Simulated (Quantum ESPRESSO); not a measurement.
## How Be2C absorbs and reflects light

It takes space group Fm-3m (No. 225, cubic). The conventional cell has a = 4.330 Å, b = 4.330 Å, c = 4.330 Å, α = 90.00°, β = 90.00°, γ = 90.00°. C has 8 Be at 1.87 Å nearest. Be has 4 C at 1.87 Å nearest. Farther neighbours are not listed.

| Item | Value |
| --- | --- |
| method | DFT, PBE, plane waves with norm-conserving potentials (PseudoDojo), scalar-relativistic, independent-particle optical response without local fields and without the non-local commutator (and 2 further levels or steps) |
| program | Quantum ESPRESSO 7.5 |
| settings of one run | response mesh 12×12×12, line width 0.3 eV, cutoff 90 Ry |
| cost | 4 runs, 3.6 min in all on 4 MPI ranks of Intel Xeon Platinum 8175M at 2.50GHz (Skylake/Cascade Lake), shared host (the runs of this entry) |
| notes | The database entry behind the starting cell differs from later determinations by our own check (0.1 to 0.3 % short, probably kX units). Excitons and phonon-assisted transitions are missing, and so are local fields; PBE gaps are as a rule too small, which pulls the onset down and ε∞ up. epsilon.x leaves out the commutator of the non-local potential, so its intensities are off, as a rule too high. |
| electronic dielectric constant ε∞, mean over x, y and z (by symmetry where fewer were run) (independent particles) | 7.57 |
| main peak of Im epsilon, first axis | 7.30 eV |

At this level (PBE, independent particles) Be2C has ε∞ = 7.57 and n = 2.77 at 1550 nm, and Im ε peaks at 7.3 eV. Distinct maxima of Im ε, read by a parabola through the highest points, lie at 7.30 eV (29), 8.20 eV (21) and 11.30 eV (5.8).

[Hosts, paths, dates, database ids (printed as entryN), source tags and the programs' standing remarks are cut or masked in the printed files.]
